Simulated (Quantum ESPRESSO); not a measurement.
# Monolayer T-CdBr2: surface electronic structure, part 3 of 4

Wanted: the bands by layer, the work function or ionisation potential, and valence spectra of monolayer T-CdBr2. Spin–orbit coupling is left out of the bands unless a step names it.

Quantum ESPRESSO 7.5; DFT, PBEsol, plane waves, ultrasoft GBRV pseudopotentials, scalar-relativistic.

So far, gap on the k-mesh (eV): step 2 (relaxing the atoms) 3.32.

## 5. Bands by layer

The bands are solved at chosen points on the fixed potential, and their plane-wave coefficients give each state's share by layer.

Contents of bands.in:

```
&control
  calculation = 'bands'
  prefix = 'pes'
  outdir = './tmp'
  pseudo_dir = './pp'
  verbosity = 'high'
/
&system
  ibrav = 0
  nat = 3
  ntyp = 2
  ecutwfc = 40.0
  ecutrho = 200.0
  occupations = 'smearing'
  nbnd = 21
  smearing = 'fd'
  degauss = 0.00147
/
&electrons
  conv_thr = 1.8e-08
  mixing_beta = 0.3
  electron_maxstep = 120
  mixing_mode = 'local-TF'
  diago_full_acc = .true.
/
ATOMIC_SPECIES
Br 79.9040 br_pbesol_v1.4.uspp.F.UPF
Cd 112.4140 cd_pbesol_v1.uspp.F.UPF
CELL_PARAMETERS angstrom
 3.949999880 0.000000000 0.000000000
 -1.974999940 3.420798650 0.000000000
 0.000000000 0.000000000 18.111665850
ATOMIC_POSITIONS crystal
Br 0.333333330 0.666666670 0.586072640
Cd 0.666666670 0.333333330 0.500000000
Br 0.000000000 0.000000000 0.413927360
K_POINTS crystal
48
 0.33333333 0.33333333 0.00000000 1
 0.31666667 0.31666667 0.00000000 1
 0.30000000 0.30000000 0.00000000 1
 0.28333333 0.28333333 0.00000000 1
 0.26666667 0.26666667 0.00000000 1
 0.25000000 0.25000000 0.00000000 1
 ! [... 40 more points ...]
 0.36666667 0.26666667 0.00000000 1
 0.35000000 0.30000000 0.00000000 1
```

Command:

```console
$ OMP_NUM_THREADS=1 mpirun -n 4 pw.x -nk 4 -in bands.in > bands.out
```

The log of the run:

```text
[banner, memory and clock lines left out]
Program PWSCF v.7.5 starts

          URL

     Atomic positions and unit cell read from directory:
     ./tmp/pes.save/

     Message from routine setup:
     using ibrav=0 with symmetry is DISCOURAGED, use correct ibrav instead

     G-vector sticks info

     bravais-lattice index     =            0
     lattice parameter (alat)  =       7.4644  a.u.
     unit-cell volume          =    1651.5039 (a.u.)^3
     number of atoms/cell      =            3
     number of atomic types    =            2
     number of electrons       =        26.00
     number of Kohn-Sham states=           21
     kinetic-energy cutoff     =      40.0000  Ry
     charge density cutoff     =     200.0000  Ry
     Exchange-correlation= SLA  PW   PSX  PSC
                           (   1   4  10   8   0   0   0)

     celldm(1)=   7.464418  celldm(2)=   0.000000  celldm(3)=   0.000000
     celldm(4)=   0.000000  celldm(5)=   0.000000  celldm(6)=   0.000000

     crystal axes: (cart. coord. in units of alat)
               a(1) = (   1.000000   0.000000   0.000000 )
               a(2) = (  -0.500000   0.866025   0.000000 )
               a(3) = (   0.000000   0.000000   4.585232 )

     reciprocal axes: (cart. coord. in units 2 pi/alat)
               b(1) = (  1.000000  0.577351 -0.000000 )
               b(2) = (  0.000000  1.154701  0.000000 )
               b(3) = (  0.000000 -0.000000  0.218091 )

     PseudoPot. # 1 for Br read from file:
     ./pp/br_pbesol_v1.4.uspp.F.UPF
     Pseudo is Ultrasoft + core correction, Zval =  7.0
     Generated by new atomic code, or converted to UPF format
     Using radial grid of  879 points,  6 beta functions with:
                l(1) =   0
                l(2) =   0
                l(3) =   1
                l(4) =   1
                l(5) =   2
                l(6) =   2
     Q(r) pseudized with  8 coefficients,  rinner =    1.200   1.200   1.200
                                                       1.200   1.200

     PseudoPot. # 2 for Cd read from file:
     ./pp/cd_pbesol_v1.uspp.F.UPF
     Pseudo is Ultrasoft + core correction, Zval = 12.0
     Generated by new atomic code, or converted to UPF format
     Using radial grid of  889 points,  6 beta functions with:
                l(1) =   0
                l(2) =   0
                l(3) =   1
                l(4) =   1
                l(5) =   2
                l(6) =   2
     Q(r) pseudized with  6 coefficients,  rinner =    1.000   1.000   1.000
                                                       1.000   1.000

     atomic species   valence    mass     pseudopotential
     Br                7.00    79.90400     Br( 1.00)
     Cd               12.00   112.41400     Cd( 1.00)

     12 Sym. Ops., with inversion, found ( 6 have fractional translation)

                                    s                        frac. trans.

      isym =  1     identity

 cryst.   s( 1) = (     1          0          0      )
                  (     0          1          0      )
                  (     0          0          1      )

 cart.    s( 1) = (  1.0000000  0.0000000  0.0000000 )
                  (  0.0000000  1.0000000  0.0000000 )
                  (  0.0000000  0.0000000  1.0000000 )

      isym =  2     180 deg rotation - cart. axis [1,0,0]

 cryst.   s( 2) = (     1          0          0      )    f =( -0.3333333 )
                  (    -1         -1          0      )       (  0.3333333 )
                  (     0          0         -1      )       (  0.0000000 )

 cart.    s( 2) = (  1.0000000  0.0000000  0.0000000 )    f =( -0.5000000 )
                  (  0.0000000 -1.0000000  0.0000000 )       (  0.2886750 )
                  (  0.0000000  0.0000000 -1.0000000 )       (  0.0000000 )

      isym =  3     120 deg rotation - cryst. axis [0,0,1]

 cryst.   s( 3) = (     0          1          0      )
                  (    -1         -1          0      )
                  (     0          0          1      )

 cart.    s( 3) = ( -0.5000000 -0.8660258  0.0000000 )
                  (  0.8660250 -0.5000000  0.0000000 )
                  (  0.0000000  0.0000000  1.0000000 )

      isym =  4     120 deg rotation - cryst. axis [0,0,-1]

 cryst.   s( 4) = (    -1         -1          0      )
                  (     1          0          0      )
                  (     0          0          1      )

 cart.    s( 4) = ( -0.5000000  0.8660258  0.0000000 )
                  ( -0.8660250 -0.5000000  0.0000000 )
                  (  0.0000000  0.0000000  1.0000000 )

      isym =  5     180 deg rotation - cryst. axis [0,1,0]

 cryst.   s( 5) = (    -1         -1          0      )    f =( -0.3333333 )
                  (     0          1          0      )       (  0.3333333 )
                  (     0          0         -1      )       (  0.0000000 )

 cart.    s( 5) = ( -0.5000000 -0.8660258  0.0000000 )    f =( -0.5000000 )
                  ( -0.8660250  0.5000000  0.0000000 )       (  0.2886750 )
                  (  0.0000000  0.0000000 -1.0000000 )       (  0.0000000 )

      isym =  6     180 deg rotation - cryst. axis [1,1,0]

 cryst.   s( 6) = (     0          1          0      )    f =( -0.3333333 )
                  (     1          0          0      )       (  0.3333333 )
                  (     0          0         -1      )       (  0.0000000 )

 cart.    s( 6) = ( -0.5000000  0.8660258  0.0000000 )    f =( -0.5000000 )
                  (  0.8660250  0.5000000  0.0000000 )       (  0.2886750 )
                  (  0.0000000  0.0000000 -1.0000000 )       (  0.0000000 )

      isym =  7     inversion

 cryst.   s( 7) = (    -1          0          0      )    f =( -0.3333333 )
                  (     0         -1          0      )       (  0.3333333 )
                  (     0          0         -1      )       (  0.0000000 )

 cart.    s( 7) = ( -1.0000000  0.0000000  0.0000000 )    f =( -0.5000000 )
                  (  0.0000000 -1.0000000  0.0000000 )       (  0.2886750 )
                  (  0.0000000  0.0000000 -1.0000000 )       (  0.0000000 )

      isym =  8     inv. 180 deg rotation - cart. axis [1,0,0]

 cryst.   s( 8) = (    -1          0          0      )
                  (     1          1          0      )
                  (     0          0          1      )

 cart.    s( 8) = ( -1.0000000  0.0000000  0.0000000 )
                  (  0.0000000  1.0000000  0.0000000 )
                  (  0.0000000  0.0000000  1.0000000 )

      isym =  9     inv. 120 deg rotation - cryst. axis [0,0,1]

 cryst.   s( 9) = (     0         -1          0      )    f =( -0.3333333 )
                  (     1          1          0      )       (  0.3333333 )
[...]
k(   11) = (   0.1666667   0.2886753   0.0000000), wk =   0.0416667
        k(   12) = (   0.1500000   0.2598077   0.0000000), wk =   0.0416667
        k(   13) = (   0.1333333   0.2309402   0.0000000), wk =   0.0416667
        k(   14) = (   0.1166667   0.2020727   0.0000000), wk =   0.0416667
        k(   15) = (   0.1000000   0.1732052   0.0000000), wk =   0.0416667
        k(   16) = (   0.0833333   0.1443376   0.0000000), wk =   0.0416667
[...]
cryst. coord.
[...]
k(   41) = (   0.4666667   0.0666667   0.0000000), wk =   0.0416667
        k(   42) = (   0.4500000   0.1000000   0.0000000), wk =   0.0416667
        k(   43) = (   0.4333333   0.1333333   0.0000000), wk =   0.0416667
        k(   44) = (   0.4166667   0.1666667   0.0000000), wk =   0.0416667
        k(   45) = (   0.4000000   0.2000000   0.0000000), wk =   0.0416667
        k(   46) = (   0.3833333   0.2333333   0.0000000), wk =   0.0416667
        k(   47) = (   0.3666667   0.2666667   0.0000000), wk =   0.0416667
        k(   48) = (   0.3500000   0.3000000   0.0000000), wk =   0.0416667

     Dense  grid:    78791 G-vectors     FFT dimensions: (  36,  36, 160)

     Smooth grid:    56333 G-vectors     FFT dimensions: (  36,  36, 144)

     Dynamical RAM for                 wfc:       2.26 MB

     Dynamical RAM for     wfc (w. buffer):       2.26 MB

     Dynamical RAM for           str. fact:       2.40 MB

     Dynamical RAM for           local pot:       0.00 MB

     Dynamical RAM for          nlocal pot:       5.81 MB

     Dynamical RAM for                qrad:       2.27 MB

     Dynamical RAM for          rho,v,vnew:       8.35 MB

     Dynamical RAM for           G-vectors:       4.94 MB

     Dynamical RAM for          h,s,v(r/c):       0.08 MB

     Dynamical RAM for          <psi|beta>:       0.02 MB

     Dynamical RAM for                 psi:       4.52 MB

     Dynamical RAM for                hpsi:       4.52 MB

     Dynamical RAM for                spsi:       4.52 MB

     Dynamical RAM for      wfcinit/wfcrot:       4.53 MB

     Dynamical RAM for           addusdens:      57.41 MB

     The potential is recalculated from file :
     ./tmp/pes.save/charge-density

     negative rho (up, down):  2.122E-02 0.000E+00
     Starting wfcs are   17 randomized atomic wfcs +    4 random wfcs

     Band Structure Calculation
     Davidson diagonalization with overlap

     Computing kpt #:     1  of    12 on this pool

     Computing kpt #:     2  of    12 on this pool

     Computing kpt #:     3  of    12 on this pool

     Computing kpt #:     4  of    12 on this pool

     Computing kpt #:     5  of    12 on this pool

     Computing kpt #:     6  of    12 on this pool
     c_bands:  1 eigenvalues not converged

     Computing kpt #:     7  of    12 on this pool

     Computing kpt #:     8  of    12 on this pool

     Computing kpt #:     9  of    12 on this pool

     Computing kpt #:    10  of    12 on this pool

     Computing kpt #:    11  of    12 on this pool

     Computing kpt #:    12  of    12 on this pool

     ethr =  6.92E-11,  avg # of iterations = 89.3

     End of band structure calculation

          k = 0.3333 0.5774 0.0000 (  7008 PWs)   bands (ev):

   -16.6794 -16.6794 -10.1397 -10.1396 -10.0146 -10.0146  -9.9819  -6.9874
    -5.7424  -5.7424  -5.4377  -3.9104  -3.9104   1.0210   3.9856   3.9856
     5.7028   5.8960   6.3086   6.3086   6.4639

          k = 0.3167 0.5485 0.0000 (  7012 PWs)   bands (ev):

   -16.6845 -16.6770 -10.1563 -10.1280 -10.0207 -10.0112  -9.9768  -6.9889
    -5.7621  -5.7438  -5.3902  -3.9545  -3.8650   1.0158   3.9677   3.9900
     5.6595   5.8668   6.2803   6.2811   6.5108

          k = 0.3000 0.5196 0.0000 (  7012 PWs)   bands (ev):

   -16.6946 -16.6756 -10.1755 -10.1222 -10.0232 -10.0142  -9.9662  -6.9913
    -5.8132  -5.7176  -5.2858  -3.9982  -3.8189   1.0049   3.9547   3.9644
     5.5570   5.7860   6.2137   6.2441   6.5376

          k = 0.2833 0.4907 0.0000 (  7002 PWs)   bands (ev):

   -16.7101 -16.6754 -10.1948 -10.1217 -10.0236 -10.0196  -9.9563  -6.9914
    -5.8543  -5.6687  -5.1622  -4.0379  -3.7768   0.9941   3.9221   3.9364
     5.4333   5.6534   6.1466   6.1822   6.4661

          k = 0.2667 0.4619 0.0000 (  7032 PWs)   bands (ev):

   -16.7313 -16.6766 -10.2126 -10.1249 -10.0262 -10.0246  -9.9497  -6.9860
    -5.8706  -5.6033  -5.0326  -4.0694  -3.7422   0.9873   3.8745   3.9040
     5.3087   5.4817   6.0721   6.0822   6.2936

          k = 0.2500 0.4330 0.0000 (  7034 PWs)   bands (ev):

   -16.7580 -16.6790 -10.2283 -10.1305 -10.0338 -10.0276  -9.9471  -6.9730
    -5.8562  -5.5273  -4.9026  -4.0882  -3.7177   0.9866   3.8294   3.8502
     5.1875   5.2951   5.9235   5.9741   6.0743

          k = 0.2333 0.4041 0.0000 (  7027 PWs)   bands (ev):

   -16.7900 -16.6828 -10.2414 -10.1381 -10.0421 -10.0331  -9.9489  -6.9515
    -5.8090  -5.4461  -4.7755  -4.0904  -3.7049   0.9921   3.7717   3.7901
     5.0612   5.1090   5.7609   5.8186   5.8605

          k = 0.2167 0.3753 0.0000 (  7035 PWs)   bands (ev):

   -16.8266 -16.6879 -10.2522 -10.1483 -10.0512 -10.0399  -9.9547  -6.9219
    -5.7288  -5.3631  -4.6541  -4.0730  -3.7043   1.0018   3.6706   3.7557
     4.9128   4.9269   5.5941   5.6634   5.7018

          k = 0.2000 0.3464 0.0000 (  7045 PWs)   bands (ev):

[...]
4.7319   4.7470   5.4278   5.5311   5.6309

          k = 0.1833 0.3175 0.0000 (  7059 PWs)   bands (ev):

[...]
4.5276   4.5688   5.2855   5.4216   5.6340

          k = 0.1667 0.2887 0.0000 (  7055 PWs)   bands (ev):

[...]
4.3210   4.3958   5.1784   5.3246   5.6934

          k = 0.1500 0.2598 0.0000 (  7087 PWs)   bands (ev):

[...]
4.1330   4.2339   5.1087   5.2301   5.7912

          k = 0.1333 0.2309 0.0000 (  7097 PWs)   bands (ev):

[...]
3.9759   4.0906   5.0696   5.1335   5.8892

          k = 0.1167 0.2021 0.0000 (  7097 PWs)   bands (ev):

[...]
3.8476   3.9767   5.0359   5.0457   5.8504

          k = 0.1000 0.1732 0.0000 (  7115 PWs)   bands (ev):

[...]
3.7405   3.9102   4.9413   5.0168   5.7139

          k = 0.0833 0.1443 0.0000 (  7099 PWs)   bands (ev):

[...]
3.6500   3.9161   4.8551   4.9671   5.5976

[...]
k = 0.4667 0.3464 0.0000 (  7032 PWs)   bands (ev):

[...]
4.6759   5.1008   6.1526   6.1950   6.5103

          k = 0.4500 0.3753 0.0000 (  7008 PWs)   bands (ev):

[...]
4.7452   4.9873   6.1766   6.2247   6.6215

          k = 0.4333 0.4041 0.0000 (  7022 PWs)   bands (ev):

[...]
4.8450   5.0058   6.2014   6.2525   6.6443

          k = 0.4167 0.4330 0.0000 (  7014 PWs)   bands (ev):

[...]
4.9770   5.1420   6.2184   6.2744   6.6730

          k = 0.4000 0.4619 0.0000 (  7012 PWs)   bands (ev):

   -16.6948 -16.6935 -10.2149 -10.1535 -10.0454  -9.9646  -9.9368  -7.0224
    -6.0775  -5.4435  -5.0970  -3.9540  -3.7789   0.8523   3.5130   4.2800
     5.1405   5.3300   6.2229   6.2863   6.7077

          k = 0.3833 0.4907 0.0000 (  7032 PWs)   bands (ev):

   -16.6905 -16.6865 -10.1954 -10.1370 -10.0422  -9.9789  -9.9527  -7.0081
    -5.9848  -5.5560  -5.1902  -3.9786  -3.8019   0.9321   3.6995   4.1615
     5.3270   5.5374   6.2200   6.2878   6.7194

          k = 0.3667 0.5196 0.0000 (  7032 PWs)   bands (ev):

   -16.6864 -16.6813 -10.1753 -10.1277 -10.0357  -9.9927  -9.9669  -6.9966
    -5.8871  -5.6469  -5.2957  -3.9748  -3.8322   0.9854   3.8441   4.0748
     5.5124   5.7287   6.2273   6.2870   6.6568

          k = 0.3500 0.5485 0.0000 (  7022 PWs)   bands (ev):

   -16.6826 -16.6786 -10.1560 -10.1289 -10.0252 -10.0050  -9.9775  -6.9896
    -5.7956  -5.7100  -5.3921  -3.9494  -3.8689   1.0132   3.9393   4.0182
     5.6525   5.8568   6.2661   6.2975   6.5361

     XML data file, pseudopotentials, collected wavefunctions

                                        0.00s GPU  (    1169 calls)
```

It took 79 s on 4 MPI ranks of Arm Neoverse V1, shared host.

A(k,E), total over k along the path and E. Zero: valence-band maximum.

Values in eV⁻¹, 12 rows by 16 columns, each cell a mean:
```
0.86 0.88 0.88 0.89 0.94 0.53 0.13 0.25 0.86 0.93 0.94 0.88 0.78 0.90 0.93 0.87
0.03 0.04 0.04 0.04 0.07 0.53 0.94 0.82 0.17 0.06 0.07 0.15 0.26 0.12 0.05 0.04
0.02 0.02 0.03 0.03 0.03 0.05 0.07 0.06 0.04 0.03 0.03 0.03 0.04 0.03 0.03 0.02
0.04 0.04 0.04 0.05 0.05 0.07 0.08 0.07 0.06 0.05 0.05 0.05 0.05 0.04 0.04 0.04
0.13 0.16 0.18 0.19 0.30 0.75 1.39 1.07 0.70 0.53 0.42 0.37 0.35 0.23 0.16 0.13
1.90 1.88 1.99 2.56 2.98 3.82 3.46 3.71 3.37 2.40 1.83 1.79 1.78 1.86 1.90 1.90
0.66 1.18 1.53 1.92 1.84 0.57 0.34 0.38 1.07 1.89 1.92 1.94 1.93 1.89 1.35 0.65
2.47 1.95 1.50 0.56 0.16 0.13 0.12 0.13 0.14 0.41 1.03 0.83 0.46 0.68 1.65 2.48
1.02 1.01 0.99 0.98 0.96 0.96 0.96 0.96 0.96 0.97 1.00 1.20 1.53 1.37 1.07 1.02
0.18 0.17 0.13 0.10 0.08 0.07 0.07 0.07 0.07 0.08 0.12 0.19 0.25 0.24 0.20 0.18
0.11 0.11 0.10 0.09 0.07 0.07 0.07 0.07 0.07 0.07 0.09 0.10 0.10 0.10 0.11 0.11
1.92 1.88 1.61 1.32 1.07 1.02 1.04 1.03 1.03 1.15 1.59 1.94 2.03 2.02 2.05 1.93
```
Columns: k along the path (Å⁻¹) from 0 to 2.51; rows upwards: E (eV) from -6.51 to 4.55.

A(k,E), top over k along the path and E. Zero: valence-band maximum.

Ten even steps from '_' (0.01 eV⁻¹) to '@' (1.50 eV⁻¹), each cell a mean:
```
::::::::::::::::..______________..::::..____________..::::::
________________..::..______..::..______..::::::::::________
____________________..::::::..______________________________
____________________________________________________________
____________________________________________________________
____________________________________________________________
____________________________________________________________
____________________________________________________________
__________________....::----::........______________________
----------==++**######@@@@@@%%**======++************++==----
------======++++++%%@@%%##%%@@@@@@##==::............::------
____..::----::==**--..........--====****++======--::..______
::----::::--++==________________..--::..::::------++++==--::
##**++++==--..______________________..--..__________..--**##
........________________________________::--::::::----::....
..........::::::::::::::::::::::::::::::....................
..........______________________________....::::::::::......
____________________________________________________________
____________________________________________________________
____________________________________________________________
____________________________________________________________
____________________________________________________________
```
Columns: k along the path (Å⁻¹) from 0 to 2.51; rows upwards: E (eV) from -6.51 to 4.55.

[end of part 3 of 4]

[Logs are printed without paths, hosts, clocks, repeated set-up lines and the standing remarks that a program may print on its own settings, such as how far it seeks lower states.]

[Hosts, paths, dates, database ids (printed as entryN), source tags and the programs' standing remarks are cut or masked in the printed files.]

[Maps of the electrostatic potential energy from the unnamed code leave out the sawtooth potential of an applied field or a dipole correction, so their vacuum need not be flat; work functions include it.]
